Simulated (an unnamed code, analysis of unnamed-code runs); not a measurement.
# Calculated records

Li3VO4 (Pmn2_1):V_O (site 2) (+1): vertical and relaxed excitation energies. The cell holds 63 atoms: 24 Li, 8 V and 31 O. Cell: a = 9.480 Å, b = 9.480 Å, c = 9.480 Å, α = 98.5°, β = 111.6°, γ = 119.0°. It derives from Li3VO4 (space group Pmn2_1). Nearest the centre at fractional (0.373, 0.555, 0.318): V30 at 1.80 Å, Li5 at 2.36 Å, Li10 at 2.37 Å, Li20 at 2.59 Å, O62 at 2.66 Å, O45 at 2.90 Å, O50 at 2.90 Å, Li17 at 2.95 Å. The cell carries charge +1. The calculation used plane-wave PAW DFT, LDA; Delta-SCF with one electron moved between two levels, relaxation of all atoms (and 4 further levels or steps) in the unnamed code and analysis of the unnamed code runs 0.2.0, with cutoff 420 eV, 1×1×1 k-mesh, smearing width 0.01 eV, host energy dense -711.968 eV/atom, host miss at planned k 0.00102195 eV/atom, planned k 1x1x1 Gamma-centred, transition between two localised levels, KS gap 1.531 eV, participation (2.14035, 1.9806), cell from the host's, relaxed in a run of its own in one of its runs. The zero-phonon energy (LDA) is 1.31 eV. The vertical absorption is 1.57 eV, the vertical emission is 1.06 eV and the Stokes shift is 0.52 eV. The ΔQ is 1.75 amu½ Å. The Huang–Rhys factor on the line (ground state) is 9.8, the phonon energy of the effective mode is 26 meV and the radiative lifetime is 8184 ns. It took 19 runs, 2.4 min in all on 4 threads of Intel Xeon 6975P-C (Granite Rapids), shared host (the runs of this entry). V_O (site 2) at charge +1 has its zero-phonon energy at 1.31 eV under LDA, with vertical energies of 1.57 eV up and 1.06 eV down. From the lower to the upper state's minimum the largest moves are 0.15 to 0.18 Å, by 1 V and 2 Li atoms, 1.9 to 2.2 Å from the defect's centre. The cell carries charge +1 in a uniform background. The run is spin-polarised, with a total moment of 1.00 μB a cell (absolute 1.13). One k-point samples the zone, so gaps and level spacings can miss the band edges. The program's warnings: band table not solved further, delta SCF unresolved join and moment headroom below auto. One parabola misses the points of the upper curve by much, through anharmonicity or a point on another state, so phonon energy and S are rough. In this cell S is near 9.8, so a zero-phonon line would hold about e^(−S) = 5.6e-5 of the band: a broad band without a visible line. Limits: sampling at the zone centre alone can move energies of charged and open-shell states by tenths of an eV or more in cells of this size; LDA makes the gap too small and tends to spread out bound carriers.

[Hosts, paths, dates, database ids (printed as entryN), source tags and the programs' standing remarks are cut or masked in the printed files.]
